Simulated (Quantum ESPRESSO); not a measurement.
# Collinear magnetic orders of RbFeF3 with Quantum ESPRESSO, part 2 of 3

A self-consistent run ends on one state, which hangs on the start. Several orders of RbFeF3 are started in Quantum ESPRESSO and their energies compared.

Quantum ESPRESSO 7.5; PBE with U = 4.5 eV on Fe d (ortho-atomic projectors); plane waves with GBRV 1.5 PBE potentials, no spin-orbit coupling.

So far, absolute magnetization (μB): step 2 (run 1, typed as ferro +) 4.03.

## Step 3: Run 2, typed as antiferro q=(1/2,1/2,1/2) +−

The cell is doubled to 10 atoms to hold this order. The wavevector q is in fractions of the reciprocal vectors of the crystal's primitive cell, as the cells of these inputs are built from it; moments change sign between cells as cos(2π q·R).

File pw.in:

```
&CONTROL
  calculation = 'scf'
  prefix = 'pwscf'
  outdir = './tmp'
  pseudo_dir = './pseudo'
  disk_io = 'nowf'
/
&SYSTEM
  ibrav = 0
  celldm(1) = 8
  nat = 10
  ntyp = 4
  ecutwfc = 40
  ecutrho = 280
  nbnd = 60
  occupations = 'smearing'
  smearing = 'fd'
  degauss = 0.00367493
  nspin = 2
  starting_magnetization(1) = 0
  starting_magnetization(2) = 0.25
  starting_magnetization(3) = -0.25
  starting_magnetization(4) = 0
/
&ELECTRONS
  conv_thr = 2d-08
  electron_maxstep = 150
  mixing_beta = 0.3
/
ATOMIC_SPECIES
Rb     85.4678 rb_pbe_v1.uspp.F.UPF
Fe1    55.8450 fe_pbe_v1.5.uspp.F.UPF
Fe2    55.8450 fe_pbe_v1.5.uspp.F.UPF
F      18.9984 f_pbe_v1.4.uspp.F.UPF
CELL_PARAMETERS alat
   1.9939894013943    0.0000000000000    0.0000000000000
   0.9969947006972    0.9969947006972    0.0000000000000
   0.9969947006972    0.0000000000000    0.9969947006972
ATOMIC_POSITIONS crystal
Rb      0.0000000000    0.0000000000    0.0000000000
Rb      0.5000000000    0.0000000000    0.0000000000
Fe1     0.7500000000    0.5000000000    0.5000000000
Fe2     0.2500000000    0.5000000000    0.5000000000
F       0.5000000000    0.5000000000    0.5000000000
F       0.0000000000    0.5000000000    0.5000000000
F       0.0000000000    0.0000000000    0.5000000000
F       0.5000000000    0.0000000000    0.5000000000
F       0.0000000000    0.5000000000    0.0000000000
F       0.5000000000    0.5000000000    0.0000000000
K_POINTS automatic
3 6 6 0 0 0
HUBBARD {ortho-atomic}
U Fe1-3d 4.5000
U Fe2-3d 4.5000
```

On the command line:

```bash
$ OMP_NUM_THREADS=1 mpirun -n 4 pw.x -nk 4 -in pw.in > pw.out
```

Log:

```text
[banner, memory and clock lines left out]
Program PWSCF v.7.5 starts

     Message from routine setup:
     using ibrav=0 with symmetry is DISCOURAGED, use correct ibrav instead

     bravais-lattice index     =            0
     lattice parameter (alat)  =       8.0000  a.u.
     unit-cell volume          =    1014.7954 (a.u.)^3
     number of atoms/cell      =           10
     number of atomic types    =            4
     number of electrons       =        92.00
     number of Kohn-Sham states=           60
     kinetic-energy cutoff     =      40.0000  Ry
     charge density cutoff     =     280.0000  Ry
     scf convergence threshold =      2.0E-08
     mixing beta               =       0.3000
     number of iterations used =            8  plain     mixing
     Exchange-correlation=  SLA  PW   PBX  PBC
                           (   1   4   3   4   0   0   0)
     Hubbard projectors: ortho-atomic
     Hubbard parameters of DFT+U (Dudarev formulation) in eV:
     U(Fe1-3d) =  4.5000
     U(Fe2-3d) =  4.5000

     Internal variables: lda_plus_u =T, lda_plus_u_kind = 0

     Internal variables: orbital_resolved =F, hub_pot_fix =F, apply_U = F

     celldm(1)=   8.000000  celldm(2)=   0.000000  celldm(3)=   0.000000
     celldm(4)=   0.000000  celldm(5)=   0.000000  celldm(6)=   0.000000

     crystal axes: (cart. coord. in units of alat)
               a(1) = (   1.993989   0.000000   0.000000 )
               a(2) = (   0.996995   0.996995   0.000000 )
               a(3) = (   0.996995   0.000000   0.996995 )

     reciprocal axes: (cart. coord. in units 2 pi/alat)
               b(1) = (  0.501507 -0.501507 -0.501507 )
               b(2) = (  0.000000  1.003014  0.000000 )
               b(3) = (  0.000000  0.000000  1.003014 )

     PseudoPot. # 1 for Rb read from file:
     rb_pbe_v1.uspp.F.UPF
     Pseudo is Ultrasoft + core correction, Zval =  9.0

     PseudoPot. # 2 for Fe read from file:
     fe_pbe_v1.5.uspp.F.UPF
     Pseudo is Ultrasoft + core correction, Zval = 16.0

     PseudoPot. # 3 for Fe read from file:
     fe_pbe_v1.5.uspp.F.UPF
     Pseudo is Ultrasoft + core correction, Zval = 16.0

     PseudoPot. # 4 for F  read from file:
     f_pbe_v1.4.uspp.F.UPF
     Pseudo is Ultrasoft, Zval =  7.0

     atomic species   valence    mass     pseudopotential
     Rb                9.00    85.46780     Rb( 1.00)
     Fe1              16.00    55.84500     Fe( 1.00)
     Fe2              16.00    55.84500     Fe( 1.00)
     F                 7.00    18.99840     F ( 1.00)

     Starting magnetic structure
     atomic species   magnetization
     Rb              0.000
     Fe1             0.250
     Fe2            -0.250
     F               0.000

     48 Sym. Ops., with inversion, found (24 have fractional translation)

   Cartesian axes

     site n.     atom                  positions (alat units)
         1        Rb     tau(   1) = (   0.0000000   0.0000000   0.0000000  )
         2        Rb     tau(   2) = (   0.9969947   0.0000000   0.0000000  )
         3        Fe1    tau(   3) = (   2.4924868   0.4984974   0.4984974  )
         4        Fe2    tau(   4) = (   1.4954921   0.4984974   0.4984974  )
         5        F      tau(   5) = (   1.9939894   0.4984974   0.4984974  )
         6        F      tau(   6) = (   0.9969947   0.4984974   0.4984974  )
         7        F      tau(   7) = (   0.4984974   0.0000000   0.4984974  )
         8        F      tau(   8) = (   1.4954921   0.0000000   0.4984974  )
         9        F      tau(   9) = (   0.4984974   0.4984974   0.0000000  )
        10        F      tau(  10) = (   1.4954921   0.4984974   0.0000000  )

     number of k points=    10  Fermi-Dirac smearing, width (Ry)=  0.0037
                       cart. coord. in units 2pi/alat
        k(    1) = (   0.0000000   0.0000000   0.0000000), wk =   0.0092593
        k(    2) = (   0.0000000   0.0000000   0.1671691), wk =   0.0555556
        k(    3) = (   0.0000000   0.0000000   0.3343381), wk =   0.0555556
        k(    4) = (   0.0000000   0.0000000  -0.5015072), wk =   0.0277778
        k(    5) = (   0.0000000   0.1671691   0.1671691), wk =   0.1111111
        [... 5 further k-points ...]

     Dense  grid:    80251 G-vectors     FFT dimensions: (  90,  64,  64)

     Smooth grid:    34621 G-vectors     FFT dimensions: (  72,  45,  45)

     Check: negative core charge=   -0.000019
     Generating pointlists ...
     new r_m :   0.2908 (alat units)  2.3264 (a.u.) for type    1
     new r_m :   0.2056 (alat units)  1.6450 (a.u.) for type    2
     new r_m :   0.2056 (alat units)  1.6450 (a.u.) for type    3
     new r_m :   0.2056 (alat units)  1.6450 (a.u.) for type    4

     Initial potential from superposition of free atoms

     starting charge      88.9890, renormalised to      92.0000

     negative rho (up, down):  7.390E-02 7.390E-02

     STARTING HUBBARD OCCUPATIONS:

     =================== HUBBARD OCCUPATIONS ===================
     ------------------------ ATOM    3 ------------------------
     Tr[ns(  3)] (up, down, total) =   5.00000  0.00000  5.00000
     Atomic magnetic moment for atom   3 =   5.00000
     [... lines left out ...]
     ------------------------ ATOM    4 ------------------------
     Tr[ns(  4)] (up, down, total) =   0.00000  5.00000  5.00000
     Atomic magnetic moment for atom   4 =  -5.00000
     [... lines left out ...]
     Number of occupied Hubbard levels =   10.0000

     Atomic wfc used for Hubbard projectors are orthogonalized

     Starting wfcs are   70 randomized atomic wfcs

     Self-consistent Calculation

     iteration #  1     ecut=    40.00 Ry     beta= 0.30
     Davidson diagonalization with overlap
     ethr =  1.00E-02,  avg # of iterations =  2.1

     =================== HUBBARD OCCUPATIONS ===================
     ------------------------ ATOM    3 ------------------------
     Tr[ns(  3)] (up, down, total) =   4.95828  0.93364  5.89192
     Atomic magnetic moment for atom   3 =   4.02464
     [... lines left out ...]
     ------------------------ ATOM    4 ------------------------
     Tr[ns(  4)] (up, down, total) =   0.93481  4.95825  5.89307
     Atomic magnetic moment for atom   4 =  -4.02344
     [... lines left out ...]
     Number of occupied Hubbard levels =   11.7850

     Threshold (ethr) on eigenvalues was too large:
     Diagonalizing with lowered threshold

     Davidson diagonalization with overlap
     ethr =  3.42E-04,  avg # of iterations =  2.4

     negative rho (up, down):  7.256E-02 7.256E-02

     total energy              =    -899.06340018 Ry
     estimated scf accuracy    <       0.33849093 Ry

     total magnetization       =     0.00 Bohr mag/cell
     absolute magnetization    =     8.17 Bohr mag/cell

     iteration #  2     ecut=    40.00 Ry     beta= 0.30
     Davidson diagonalization with overlap
     ethr =  3.68E-04,  avg # of iterations =  3.2

     negative rho (up, down):  7.216E-02 7.216E-02

     total energy              =    -899.13891593 Ry
     estimated scf accuracy    <       0.10597862 Ry

     total magnetization       =     0.01 Bohr mag/cell
     absolute magnetization    =     7.66 Bohr mag/cell

     [... further iterations left out ...]

     iteration # 15     ecut=    40.00 Ry     beta= 0.30
     Davidson diagonalization with overlap
     ethr =  1.12E-07,  avg # of iterations =  1.1

     negative rho (up, down):  7.208E-02 7.208E-02

     total energy              =    -899.14988376 Ry
     estimated scf accuracy    <       0.00001181 Ry

     total magnetization       =     0.01 Bohr mag/cell
     absolute magnetization    =     7.74 Bohr mag/cell

     iteration # 16     ecut=    40.00 Ry     beta= 0.30
     Davidson diagonalization with overlap
     ethr =  1.28E-08,  avg # of iterations =  1.0

     negative rho (up, down):  7.208E-02 7.208E-02

     Magnetic moment per site  (integrated on atomic sphere of radius R)
     atom   1 (R=0.291)  charge=  7.3417  magn=  0.0000
     atom   2 (R=0.291)  charge=  7.3417  magn=  0.0000
     atom   3 (R=0.206)  charge= 13.4128  magn=  3.5106
     atom   4 (R=0.206)  charge= 13.4128  magn= -3.5105
     atom   5 (R=0.206)  charge=  6.7023  magn= -0.0000
     atom   6 (R=0.206)  charge=  6.7023  magn= -0.0000
     atom   7 (R=0.206)  charge=  6.7024  magn= -0.0000
     atom   8 (R=0.206)  charge=  6.7024  magn= -0.0000
     atom   9 (R=0.206)  charge=  6.7024  magn= -0.0000
     atom  10 (R=0.206)  charge=  6.7024  magn= -0.0000

     End of self-consistent calculation

     =================== HUBBARD OCCUPATIONS ===================
     ------------------------ ATOM    3 ------------------------
     Tr[ns(  3)] (up, down, total) =   4.96623  1.15987  6.12610
     Atomic magnetic moment for atom   3 =   3.80635
     [... lines left out ...]
     ------------------------ ATOM    4 ------------------------
     Tr[ns(  4)] (up, down, total) =   1.15991  4.96623  6.12614
     Atomic magnetic moment for atom   4 =  -3.80632
     [... lines left out ...]
     Number of occupied Hubbard levels =   12.2522

     [... lines left out ...]
     the Fermi energy is     8.6326 ev

!    total energy              =    -899.14988386 Ry
     estimated scf accuracy    <          9.5E-10 Ry
     smearing contrib. (-TS)   =      -0.01388365 Ry
     internal energy E=F+TS    =    -899.13600020 Ry

     The total energy is F=E-TS. E is the sum of the following terms:
     one-electron contribution =    -570.79480171 Ry
     hartree contribution      =     329.28103309 Ry
     xc contribution           =    -141.31214137 Ry
     ewald contribution        =    -516.58512230 Ry
     Hubbard energy            =       0.27503208 Ry

     total magnetization       =     0.00 Bohr mag/cell
     absolute magnetization    =     7.74 Bohr mag/cell

     convergence has been achieved in  16 iterations
```

Run time: 47 s. Hardware: 4 MPI ranks of Intel Xeon Platinum 8559C (Emerald Rapids), shared host; peak memory 0.92 GiB.

Spin moment in the atom's sphere by atom:

| atom | spin moment in the atom's sphere (μB) |
| --- | --- |
| Rb1 | 0.00 |
| Rb2 | 0.00 |
| Fe3 | 3.51 |
| Fe4 | -3.51 |
| F5 | 0.00 |
| F6 | 0.00 |
| F7 | 0.00 |
| F8 | 0.00 |
| F9 | 0.00 |
| F10 | 0.00 |

This step gave:

```
smearing term TS       : 0.1889 eV
magnetization          : 0 μB
absolute magnetization : 7.738 μB
final state            : antiferromagnetic
```

## Step 4: Start 3: antiferro q=(0,0,1/2) +−

This order needs a doubled cell of 10 atoms.

File pw.in:

```
&CONTROL
  calculation = 'scf'
  prefix = 'pwscf'
  outdir = './tmp'
  pseudo_dir = './pseudo'
  disk_io = 'nowf'
/
&SYSTEM
  ibrav = 0
  celldm(1) = 8
  nat = 10
  ntyp = 4
  ecutwfc = 40
  ecutrho = 280
  nbnd = 60
  occupations = 'smearing'
  smearing = 'fd'
  degauss = 0.00367493
  nspin = 2
  starting_magnetization(1) = 0
  starting_magnetization(2) = 0.25
  starting_magnetization(3) = -0.25
  starting_magnetization(4) = 0
/
&ELECTRONS
  conv_thr = 2d-08
  electron_maxstep = 150
  mixing_beta = 0.3
/
ATOMIC_SPECIES
Rb     85.4678 rb_pbe_v1.uspp.F.UPF
Fe1    55.8450 fe_pbe_v1.5.uspp.F.UPF
Fe2    55.8450 fe_pbe_v1.5.uspp.F.UPF
F      18.9984 f_pbe_v1.4.uspp.F.UPF
CELL_PARAMETERS alat
   0.9969947006972    0.0000000000000    0.0000000000000
   0.0000000000000    0.9969947006972    0.0000000000000
   0.0000000000000    0.0000000000000    1.9939894013943
ATOMIC_POSITIONS crystal
Rb      0.0000000000    0.0000000000    0.0000000000
Rb      0.0000000000    0.0000000000    0.5000000000
Fe1     0.5000000000    0.5000000000    0.2500000000
Fe2     0.5000000000    0.5000000000    0.7500000000
F       0.0000000000    0.5000000000    0.2500000000
F       0.0000000000    0.5000000000    0.7500000000
F       0.5000000000    0.0000000000    0.2500000000
F       0.5000000000    0.0000000000    0.7500000000
F       0.5000000000    0.5000000000    0.0000000000
F       0.5000000000    0.5000000000    0.5000000000
K_POINTS automatic
6 6 3 0 0 0
HUBBARD {ortho-atomic}
U Fe1-3d 4.5000
U Fe2-3d 4.5000
```

Log:

```text
     [... lines left out ...]
Program PWSCF v.7.5 starts
     [... lines left out ...]
     number of atoms/cell      =           10
     [... lines left out ...]
     number of electrons       =        92.00
     number of Kohn-Sham states=           60
     kinetic-energy cutoff     =      40.0000  Ry
     charge density cutoff     =     280.0000  Ry
     scf convergence threshold =      2.0E-08
     [... lines left out ...]
     16 Sym. Ops., with inversion, found ( 8 have fractional translation)
     [... lines left out ...]
     number of k points=    20  Fermi-Dirac smearing, width (Ry)=  0.0037
     [... lines left out ...]
     iteration # 19     ecut=    40.00 Ry     beta= 0.30
     [... lines left out ...]
     Magnetic moment per site  (integrated on atomic sphere of radius R)
     atom   1 (R=0.291)  charge=  7.3419  magn=  0.0000
     atom   2 (R=0.291)  charge=  7.3419  magn=  0.0000
     atom   3 (R=0.206)  charge= 13.4084  magn=  3.5280
     atom   4 (R=0.206)  charge= 13.4086  magn= -3.5278
     atom   5 (R=0.206)  charge=  6.7001  magn=  0.0628
     atom   6 (R=0.206)  charge=  6.7001  magn= -0.0628
     atom   7 (R=0.206)  charge=  6.7001  magn=  0.0628
     atom   8 (R=0.206)  charge=  6.7001  magn= -0.0628
     atom   9 (R=0.206)  charge=  6.7031  magn=  0.0000
     atom  10 (R=0.206)  charge=  6.7031  magn=  0.0000
     [... lines left out ...]
     Tr[ns(  3)] (up, down, total) =   4.96854  1.15736  6.12590
     [... lines left out ...]
     Tr[ns(  4)] (up, down, total) =   1.15751  4.96854  6.12605
     [... lines left out ...]
     the Fermi energy is     8.5541 ev
!    total energy              =    -899.15955627 Ry
     estimated scf accuracy    <       0.00000001 Ry
     smearing contrib. (-TS)   =      -0.00722906 Ry
     [... lines left out ...]
     total magnetization       =     0.00 Bohr mag/cell
     absolute magnetization    =     7.95 Bohr mag/cell
     convergence has been achieved in  19 iterations
```

Run time: 68 s. Hardware: 4 MPI ranks; peak memory 0.89 GiB; 4.5 min of CPU time.

Spin moment in the atom's sphere by atom:

| atom | spin moment in the atom's sphere (μB) |
| --- | --- |
| Rb1 | 0.00 |
| Rb2 | 0.00 |
| Fe3 | 3.53 |
| Fe4 | -3.53 |
| F5 | 0.06 |
| F6 | -0.06 |
| F7 | 0.06 |
| F8 | -0.06 |
| F9 | 0.00 |
| F10 | 0.00 |

Numbers from this step:

| Item | Value |
| --- | --- |
| smearing term TS | 0.09836 eV |
| magnetization | 0 μB |
| absolute magnetization | 7.955 μB |
| final state | antiferromagnetic |

## Step 5: Start 4: antiferro q=(0,1/2,1/2) +−

The cell is doubled to 10 atoms to hold this order.

File pw.in:

```
&CONTROL
  calculation = 'scf'
  prefix = 'pwscf'
  outdir = './tmp'
  pseudo_dir = './pseudo'
  disk_io = 'nowf'
/
&SYSTEM
  ibrav = 0
  celldm(1) = 8
  nat = 10
  ntyp = 4
  ecutwfc = 40
  ecutrho = 280
  nbnd = 60
  occupations = 'smearing'
  smearing = 'fd'
  degauss = 0.00367493
  nspin = 2
  starting_magnetization(1) = 0
  starting_magnetization(2) = 0.25
  starting_magnetization(3) = -0.25
  starting_magnetization(4) = 0
/
&ELECTRONS
  conv_thr = 2d-08
  electron_maxstep = 150
  mixing_beta = 0.3
/
ATOMIC_SPECIES
Rb     85.4678 rb_pbe_v1.uspp.F.UPF
Fe1    55.8450 fe_pbe_v1.5.uspp.F.UPF
Fe2    55.8450 fe_pbe_v1.5.uspp.F.UPF
F      18.9984 f_pbe_v1.4.uspp.F.UPF
CELL_PARAMETERS alat
   0.9969947006972    0.0000000000000    0.0000000000000
   0.0000000000000    1.9939894013943    0.0000000000000
   0.0000000000000    0.9969947006972    0.9969947006972
ATOMIC_POSITIONS crystal
Rb      0.0000000000    0.0000000000    0.0000000000
Rb      0.0000000000    0.5000000000    0.0000000000
Fe1     0.5000000000    0.0000000000    0.5000000000
Fe2     0.5000000000    0.5000000000    0.5000000000
F       0.0000000000    0.0000000000    0.5000000000
F       0.0000000000    0.5000000000    0.5000000000
F       0.5000000000    0.7500000000    0.5000000000
F       0.5000000000    0.2500000000    0.5000000000
F       0.5000000000    0.2500000000    0.0000000000
F       0.5000000000    0.7500000000    0.0000000000
K_POINTS automatic
6 3 6 0 0 0
HUBBARD {ortho-atomic}
U Fe1-3d 4.5000
U Fe2-3d 4.5000
```

Log:

```text
     [... lines left out ...]
Program PWSCF v.7.5 starts
     [... lines left out ...]
     number of atoms/cell      =           10
     [... lines left out ...]
     number of electrons       =        92.00
     number of Kohn-Sham states=           60
     kinetic-energy cutoff     =      40.0000  Ry
     charge density cutoff     =     280.0000  Ry
     scf convergence threshold =      2.0E-08
     [... lines left out ...]
     16 Sym. Ops., with inversion, found ( 8 have fractional translation)
     [... lines left out ...]
     number of k points=    24  Fermi-Dirac smearing, width (Ry)=  0.0037
     [... lines left out ...]
     iteration # 14     ecut=    40.00 Ry     beta= 0.30
     [... lines left out ...]
     Magnetic moment per site  (integrated on atomic sphere of radius R)
     atom   1 (R=0.291)  charge=  7.3416  magn= -0.0000
     atom   2 (R=0.291)  charge=  7.3416  magn= -0.0000
     atom   3 (R=0.206)  charge= 13.4128  magn=  3.5139
     atom   4 (R=0.206)  charge= 13.4127  magn= -3.5140
     atom   5 (R=0.206)  charge=  6.6967  magn=  0.0651
     atom   6 (R=0.206)  charge=  6.6967  magn= -0.0651
     atom   7 (R=0.206)  charge=  6.7044  magn=  0.0000
     atom   8 (R=0.206)  charge=  6.7044  magn=  0.0000
     atom   9 (R=0.206)  charge=  6.7044  magn=  0.0000
     atom  10 (R=0.206)  charge=  6.7044  magn=  0.0000
     [... lines left out ...]
     Tr[ns(  3)] (up, down, total) =   4.96689  1.16171  6.12860
     [... lines left out ...]
     Tr[ns(  4)] (up, down, total) =   1.16158  4.96689  6.12847
     [... lines left out ...]
     the Fermi energy is     7.9202 ev
!    total energy              =    -899.20958072 Ry
     estimated scf accuracy    <          9.1E-09 Ry
     smearing contrib. (-TS)   =      -0.00468775 Ry
     [... lines left out ...]
     total magnetization       =    -0.00 Bohr mag/cell
     absolute magnetization    =     7.85 Bohr mag/cell
     convergence has been achieved in  14 iterations
```

Wall time 85 s (4 MPI ranks); peak memory 0.92 GiB; 5.7 min of CPU time.

Numbers from this step:

```
smearing term TS       : 0.06378 eV
magnetization          : 0 μB
absolute magnetization : 7.848 μB
final state            : antiferromagnetic
largest moment         : 3.514 μB
```

[end of part 2 of 3]

[Logs and program files are shortened in this print: banners, set-up blocks, solver, clock and traceback lines can be left out without a mark of their own.]

[Logs are printed without paths, hosts, clocks, repeated set-up lines and the standing remarks that a program may print on its own settings, such as how far it seeks lower states.]

[Hosts, paths, dates, database ids (printed as entryN), source tags and the programs' standing remarks are cut or masked in the printed files.]

[Where a cell is said to come from a database of computed structures, the database is the Materials Project.]
